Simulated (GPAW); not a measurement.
# AlAs: what the settings do to the optical spectrum

Settings are changed, step by step, from a base run on AlAs.

Calculated with GPAW 26.7.0; DFT, PBE, plane-wave PAW (GPAW data sets), scalar-relativistic, RPA, optical limit.

## Step 1: Set-up

The structure is cubic, space group F-43m (No. 216). The conventional cell has a = 5.661 Å, b = 5.661 Å, c = 5.661 Å, α = 90.00°, β = 90.00°, γ = 90.00°. Nearest to As lie 4 Al at 2.45 Å. Nearest to Al lie 4 As at 2.45 Å. Farther neighbours are not listed.

Structure file:

```xyz
2
Lattice="0.0000 2.8304 2.8304 2.8304 0.0000 2.8304 2.8304 2.8304 0.0000" Properties=species:S:1:pos:R:3 pbc="T T T"
As    4.2456    4.2456    4.2456
Al    0.0000    0.0000    0.0000
```

## Step 2: Bands for the response

The response needs many more empty bands than the density does.

This step: DFT, PBE, plane-wave PAW (GPAW data sets), scalar-relativistic, bands at fixed density (GPAW 26.7.0).

The input, nscf.py:

```python
from ase.dft.bandgap import bandgap
from gpaw import GPAW, FermiDirac

calc = GPAW('gs.gpw').fixed_density(kpts={'size': (13, 13, 13), 'gamma': True}, nbands=37, convergence={'bands': 31},
                                    occupations=FermiDirac(0.001), txt='nscf.txt')
print('gap (eV)', bandgap(calc, output=None)[0])
print('direct gap (eV)', bandgap(calc, direct=True, output=None)[0])
print('top band over the Fermi level (eV)', min(calc.get_eigenvalues(kpt=k)[30] for k in range(len(calc.get_ibz_k_points()))) - calc.get_fermi_level())
calc.write('full.gpw', mode='all')
```

On the command line:

```bash
$ OMP_NUM_THREADS=1 python nscf.py
```

Numbers of over 12 decimals in the logs are rounded to 6 here.

Output:

```text
Diagonalizing LCAO Hamiltonian
Converting LCAO to pw mode
convergence criteria:
- Maximum integral of absolute [eigenst]ate change: 4e-08 eV^2 / valence electron
maximum number of iterations: 150

SCF iterations
|iter     |      energy | eigst |  dens |
|iter:   1||             | +3.80 |       |
|iter:   2||             | +2.17 |       |
|iter:   3||             | +0.51 |       |
[...]
|iter:  12||             | -6.53 |       |
|iter:  13||             | -6.95 |       |
|iter:  14||             | -7.46c|       |
SCF steps: 14
  __  _  _
 | _ |_)|_||  |
 |__||  | ||/\| - 26.7.0

Versions:
  Python: 3.12.14
  ASE:    3.29.0
  Numpy:  2.5.5
  Scipy:  1.18.1
  Libxc:  7.0.0

Input parameters:
  mode=PW(ecut=550.0),
  convergence={'bands': 31},
  gpts=array([24, 24, 24]),
  kpts=MonkhorstPack(size=(13, 13, 13), gamma=True),
  maxiter=150,
  nbands=37,
  occupations=Occupations(name='fermi-dirac', width=0.001, fixmagmom=False),
  parallel={},
  xc=XC(name='PBE')

--- standard output ---
gap (eV) 1.463738
direct gap (eV) 2.063491
top band over the Fermi level (eV) 31.802707
```

Elapsed: 1.9 min, on 1 thread of Arm Neoverse V1, shared host; peak memory 0.23 GiB.

Read-outs, printed or worked out from the files:

- gap on the k-mesh: 1.464 eV
- direct gap on the mesh: 2.063 eV

## Step 3: Dielectric function, RPA

Local fields let the induced charge screen the field inside the cell, which as a rule lowers ε, most along directions where the density is uneven.

This step: DFT, PBE, plane-wave PAW (GPAW data sets), scalar-relativistic, RPA, optical limit (GPAW 26.7.0).

The input, df.py:

```python
from gpaw.response.df import DielectricFunction

df = DielectricFunction('full.gpw', frequencies={'type': 'nonlinear', 'domega0': 0.03, 'omega2': 8},
                        ecut=70,
                        eta=0.12,
                        nbands=31,
                        txt='df.txt')
for direction in ['x']:
    df.get_dielectric_function(xc='RPA', direction=direction, filename=f'df_{direction}.csv')
```

On the command line:

```bash
$ OMP_NUM_THREADS=1 python df.py
```

Output:

```text
Using integrator: PointIntegrator
NonLinearFrequencyDescriptor(from 0.000 to 51.018 eV, 468 points)
Nonperiodic BCs:  [False False False]
Using integrator: PointIntegrator
NonLinearFrequencyDescriptor(from 0.000 to 51.018 eV, 468 points)
Nonperiodic BCs:  [False False False]

Calculating chi0 body with:
    Ground state adapter containing:
    Number of spins: 1
    Number of kpoints: 2197
    Number of irreducible kpoints: 84
    Number of completely occupied states: 4
    Number of partially occupied states: 4

    Linear response parametrization:
    q_c: [0.0, 0.0, 0.0]
[...]
Calculating chi0 optical extensions with:
    Ground state adapter containing:
    Number of spins: 1
    Number of kpoints: 2197
    Number of irreducible kpoints: 84
    Number of completely occupied states: 4
    Number of partially occupied states: 4

    Linear response parametrization:
    Number of frequency points: 468
    Planewave cutoff: 70.0
    Number of bands: 31
    Number of planewaves: 59
    Broadening (eta): 0.12
Integrating chi0 head and wings.

Symmetries of q_c:
    Direct symmetries (Uq -> q): 24
    Indirect symmetries (TUq -> q): 24
In total 48 allowed symmetries.

84 groups of equivalent kpoints. 96.176604% reduction.

Integral kind: spectral function wings
```

Wall time 9.9 s (1 thread); peak memory 0.28 GiB.

Read-outs, printed or worked out from the files:

* electronic dielectric constant ε∞, mean over x, y and z (by symmetry where fewer were run): 8.547
* main peak of Im epsilon, first axis: 4.197 eV

Values under the direct gap are tails of Lorentzian lines. The Im ε, E ∥ x by photon energy; read off at these points:

| photon energy (eV) | Im ε, E ∥ x |
| --- | --- |
| 0.000 | 0 |
| 0.250 | 0.0246 |
| 0.500 | 0.0505 |
| 0.750 | 0.0795 |
| 1.000 | 0.114 |
| 1.250 | 0.158 |
| 1.500 | 0.220 |
| 1.750 | 0.331 |
| 2.000 | 0.725 |
| 2.250 | 0.767 |
| 2.500 | 1.62 |
| 2.750 | 2.37 |
| 3.000 | 6.83 |
| 3.250 | 6.45 |
| 3.500 | 9.31 |
| 3.750 | 11.6 |
| 4.000 | 16.7 |
| 4.200 | 25.7 |
| 4.250 | 24.5 |
| 4.500 | 15.0 |
| 4.750 | 18.6 |
| 5.000 | 12.5 |
| 5.250 | 9.40 |
| 5.500 | 10.3 |
| 5.750 | 7.86 |
| 6.000 | 6.68 |
| 6.250 | 8.04 |
| 6.500 | 5.93 |
| 6.750 | 4.62 |
| 7.000 | 4.34 |
| 7.250 | 4.04 |
| 7.500 | 3.30 |
| 7.750 | 2.71 |
| 8.000 | 2.94 |
| 8.250 | 3.09 |
| 8.500 | 2.23 |
| 8.750 | 2.12 |
| 9.000 | 2.23 |
| 9.250 | 1.86 |
| 9.500 | 1.77 |
| 9.750 | 1.49 |
| 10.000 | 1.47 |
| 10.250 | 1.37 |
| 10.500 | 1.21 |
| 10.750 | 1.11 |
| 11.000 | 0.966 |
| 11.250 | 0.818 |
| 11.500 | 0.664 |
| 11.750 | 0.691 |
| 12.000 | 0.720 |
| 12.250 | 0.490 |
| 12.500 | 0.534 |
| 12.750 | 0.529 |
| 13.000 | 0.412 |
| 13.250 | 0.384 |
| 13.500 | 0.381 |
| 13.750 | 0.353 |

The most distinct maxima of the Im ε, E ∥ x lie at 4.20 and 4.75 eV, the highest at 4.20 eV. 

## Step 4: Scissors of 2 eV

A scissors shift moves all empty bands up rigidly, as a cheap stand-in for the quasiparticle correction.

df.py, as its differences from that of step 3:

```diff
@@ -6,2 +6,3 @@
                         nbands=31,
+                        eshift=2,
                         txt='df.txt')
```

On the command line:

```bash
$ OMP_NUM_THREADS=1 python df.py
```

Output:

```text
Using integrator: PointIntegrator
NonLinearFrequencyDescriptor(from 0.000 to 51.018 eV, 468 points)
Nonperiodic BCs:  [False False False]
Using integrator: PointIntegrator
NonLinearFrequencyDescriptor(from 0.000 to 51.018 eV, 468 points)
Nonperiodic BCs:  [False False False]

Calculating chi0 body with:
    Ground state adapter containing:
    Number of spins: 1
    Number of kpoints: 2197
    Number of irreducible kpoints: 84
    Number of completely occupied states: 4
    Number of partially occupied states: 4

    Linear response parametrization:
    q_c: [0.0, 0.0, 0.0]
[...]
Calculating chi0 optical extensions with:
    Ground state adapter containing:
    Number of spins: 1
    Number of kpoints: 2197
    Number of irreducible kpoints: 84
    Number of completely occupied states: 4
    Number of partially occupied states: 4

    Linear response parametrization:
    Number of frequency points: 468
    Planewave cutoff: 70.0
    Number of bands: 31
    Number of planewaves: 59
    Broadening (eta): 0.12
Integrating chi0 head and wings.

Symmetries of q_c:
    Direct symmetries (Uq -> q): 24
    Indirect symmetries (TUq -> q): 24
In total 48 allowed symmetries.

84 groups of equivalent kpoints. 96.176604% reduction.

Integral kind: spectral function wings
```

The job ended after 10 s (1 thread; peak memory 0.28 GiB).

This step gave:

| Item | Value |
| --- | --- |
| electronic dielectric constant ε∞, mean over x, y and z (by symmetry where fewer were run) | 6.351 |
| main peak of Im epsilon, first axis | 6.199 eV |

The runs together. Im ε against photon energy; read off at these points:

```
photon energy (eV)  base run  scissors of 2 eV
              0.00         0                 0
              0.50    0.0505            0.0149
              1.00     0.114            0.0311
              1.50     0.220            0.0500
              2.00     0.725            0.0741
              2.50      1.62             0.108
              3.00      6.83             0.159
              3.50      9.31             0.257
              4.00      16.7             0.758
              4.20      25.7             0.792
              4.50      15.0              1.66
              4.75      18.6              2.41
              5.00      12.5              6.83
              5.50      10.3              9.41
              6.00      6.68              16.8
              6.18      7.88              25.6
              6.50      5.93              15.2
              7.00      4.34              12.7
              7.50      3.30              10.5
              8.00      2.94              6.82
              8.50      2.23              6.12
              9.00      2.23              4.43
              9.50      1.77              3.41
             10.00      1.47              3.03
             10.50      1.21              2.32
             11.00     0.966              2.30
             11.50     0.664              1.84
             12.00     0.720              1.53
             12.50     0.534              1.27
             13.00     0.412              1.01
             13.50     0.381             0.698
```

ε∞ goes from 8.55 to 6.35 and the main peak goes from 4.20 to 6.20 eV, at about the same cost with the bands' step included (this step alone took 10 s, against 9.9 s).

## Step 5: Scissors of 3 eV

df.py, as its differences from that of step 4:

```diff
@@ -6,3 +6,3 @@
                         nbands=31,
-                        eshift=2,
+                        eshift=3,
                         txt='df.txt')
```

On the command line:

```bash
$ OMP_NUM_THREADS=1 python df.py
```

Output:

```text
Using integrator: PointIntegrator
NonLinearFrequencyDescriptor(from 0.000 to 51.018 eV, 468 points)
Nonperiodic BCs:  [False False False]
Using integrator: PointIntegrator
NonLinearFrequencyDescriptor(from 0.000 to 51.018 eV, 468 points)
Nonperiodic BCs:  [False False False]

Calculating chi0 body with:
    Ground state adapter containing:
    Number of spins: 1
    Number of kpoints: 2197
    Number of irreducible kpoints: 84
    Number of completely occupied states: 4
    Number of partially occupied states: 4

    Linear response parametrization:
    q_c: [0.0, 0.0, 0.0]
[...]
Calculating chi0 optical extensions with:
    Ground state adapter containing:
    Number of spins: 1
    Number of kpoints: 2197
    Number of irreducible kpoints: 84
    Number of completely occupied states: 4
    Number of partially occupied states: 4

    Linear response parametrization:
    Number of frequency points: 468
    Planewave cutoff: 70.0
    Number of bands: 31
    Number of planewaves: 59
    Broadening (eta): 0.12
Integrating chi0 head and wings.

Symmetries of q_c:
    Direct symmetries (Uq -> q): 24
    Indirect symmetries (TUq -> q): 24
In total 48 allowed symmetries.

84 groups of equivalent kpoints. 96.176604% reduction.

Integral kind: spectral function wings
```

Elapsed: 10 s, on 1 thread; peak memory 0.28 GiB.

This step gave:

- electronic dielectric constant ε∞, mean over x, y and z (by symmetry where fewer were run): 5.690
- main peak of Im epsilon, first axis: 7.199 eV

The runs together. The Im ε by photon energy; read off at these points:

| photon energy (eV) | base run | scissors of 3 eV |
| --- | --- | --- |
| 0.00 | 0 | 0 |
| 0.50 | 0.0505 | 0.00956 |
| 1.00 | 0.114 | 0.0197 |
| 1.50 | 0.220 | 0.0310 |
| 2.00 | 0.725 | 0.0445 |
| 2.50 | 1.62 | 0.0613 |
| 3.00 | 6.83 | 0.0838 |
| 3.50 | 9.31 | 0.116 |
| 4.00 | 16.7 | 0.167 |
| 4.20 | 25.7 | 0.197 |
| 4.50 | 15.0 | 0.264 |
| 4.75 | 18.6 | 0.373 |
| 5.00 | 12.5 | 0.761 |
| 5.50 | 10.3 | 1.67 |
| 6.00 | 6.68 | 6.82 |
| 6.50 | 5.93 | 9.43 |
| 7.00 | 4.34 | 16.9 |
| 7.21 | 4.09 | 25.8 |
| 7.50 | 3.30 | 15.3 |
| 8.00 | 2.94 | 12.8 |
| 8.50 | 2.23 | 10.5 |
| 9.00 | 2.23 | 6.87 |
| 9.50 | 1.77 | 6.19 |
| 10.00 | 1.47 | 4.46 |
| 10.50 | 1.21 | 3.44 |
| 11.00 | 0.966 | 3.06 |
| 11.50 | 0.664 | 2.35 |
| 12.00 | 0.720 | 2.33 |
| 12.50 | 0.534 | 1.87 |
| 13.00 | 0.412 | 1.55 |
| 13.50 | 0.381 | 1.29 |

ε∞ goes from 8.55 to 5.69 and the main peak goes from 4.20 to 7.20 eV, at about the same cost with the bands' step included (this step alone took 10 s, against 9.9 s).

## Step 6: ALDA kernel

The adiabatic LDA kernel adds short-range exchange and correlation to the response; in crystals it binds no excitons.

This step: DFT, PBE, plane-wave PAW (GPAW data sets), scalar-relativistic, linear-response TDDFT with the ALDA kernel, optical limit (GPAW 26.7.0).

The input, df.py:

```python
from gpaw.response.df import DielectricFunction

df = DielectricFunction('full.gpw', frequencies={'type': 'nonlinear', 'domega0': 0.03, 'omega2': 8},
                        ecut=70,
                        eta=0.12,
                        nbands=31,
                        txt='df.txt')
for direction in ['x']:
    df.get_dielectric_function(xc='ALDA', direction=direction, filename=f'df_{direction}.csv')
```

On the command line:

```bash
$ OMP_NUM_THREADS=1 python df.py
```

Output:

```text
Using integrator: PointIntegrator
NonLinearFrequencyDescriptor(from 0.000 to 51.018 eV, 468 points)
Nonperiodic BCs:  [False False False]
Using integrator: PointIntegrator
NonLinearFrequencyDescriptor(from 0.000 to 51.018 eV, 468 points)
Nonperiodic BCs:  [False False False]

Calculating chi0 body with:
    Ground state adapter containing:
    Number of spins: 1
    Number of kpoints: 2197
    Number of irreducible kpoints: 84
    Number of completely occupied states: 4
    Number of partially occupied states: 4

    Linear response parametrization:
    q_c: [0.0, 0.0, 0.0]
[...]
Calculating chi0 optical extensions with:
    Ground state adapter containing:
    Number of spins: 1
    Number of kpoints: 2197
    Number of irreducible kpoints: 84
    Number of completely occupied states: 4
    Number of partially occupied states: 4

    Linear response parametrization:
    Number of frequency points: 468
    Planewave cutoff: 70.0
    Number of bands: 31
    Number of planewaves: 59
    Broadening (eta): 0.12
Integrating chi0 head and wings.

Symmetries of q_c:
    Direct symmetries (Uq -> q): 24
    Indirect symmetries (TUq -> q): 24
In total 48 allowed symmetries.

84 groups of equivalent kpoints. 96.176604% reduction.

Integral kind: spectral function wings
```

It took 14 s on 1 thread; peak memory 0.64 GiB.

Read-outs, printed or worked out from the files:

| Property | Result |
| --- | --- |
| electronic dielectric constant ε∞, mean over x, y and z (by symmetry where fewer were run) | 9.129 |
| main peak of Im epsilon, first axis | 4.171 eV |

The runs together. Table of Im ε by photon energy; read off at these points:

```
photon energy (eV)  base run  ALDA kernel
             0.000         0            0
             0.250    0.0246       0.0274
             0.500    0.0505       0.0564
             0.750    0.0795       0.0889
             1.000     0.114        0.127
             1.250     0.158        0.177
             1.500     0.220        0.246
             1.750     0.331        0.371
             2.000     0.725        0.804
             2.250     0.767        0.864
             2.500      1.62         1.84
             2.750      2.37         2.72
             3.000      6.83         7.93
             3.250      6.45         7.58
             3.500      9.31         11.0
             3.750      11.6         13.8
             4.000      16.7         20.4
             4.156      25.0         28.5
             4.200      25.7         28.3
             4.250      24.5         25.9
             4.500      15.0         16.2
             4.750      18.6         19.5
             5.000      12.5         12.2
             5.250      9.40         9.46
             5.500      10.3         10.5
             5.750      7.86         7.78
             6.000      6.68         6.89
             6.250      8.04         8.09
             6.500      5.93         5.60
             6.750      4.62         4.48
             7.000      4.34         4.25
             7.250      4.04         3.92
             7.500      3.30         3.20
             7.750      2.71         2.69
             8.000      2.94         2.97
             8.250      3.09         2.97
             8.500      2.23         2.15
             8.750      2.12         2.07
             9.000      2.23         2.10
             9.250      1.86         1.79
             9.500      1.77         1.68
             9.750      1.49         1.40
            10.000      1.47         1.39
            10.250      1.37         1.27
            10.500      1.21         1.11
            10.750      1.11         1.01
            11.000     0.966        0.867
            11.250     0.818        0.736
            11.500     0.664        0.593
            11.750     0.691        0.650
            12.000     0.720        0.635
            12.250     0.490        0.444
            12.500     0.534        0.505
            12.750     0.529        0.470
            13.000     0.412        0.378
            13.250     0.384        0.359
            13.500     0.381        0.367
            13.750     0.353        0.339
```

ε∞ goes from 8.55 to 9.13 and the main peak goes from 4.20 to 4.17 eV, at about the same cost with the bands' step included (this step alone took 14 s, against 9.9 s).

(Continued in part 2 of 2.)

[Machine, clock and banner lines and Python warnings are left out of the logs.]

[Logs are printed without paths, hosts, clocks, repeated set-up lines and the standing remarks that a program may print on its own settings, such as how far it seeks lower states.]

[Hosts, paths, dates, database ids (printed as entryN), source tags and the programs' standing remarks are cut or masked in the printed files.]
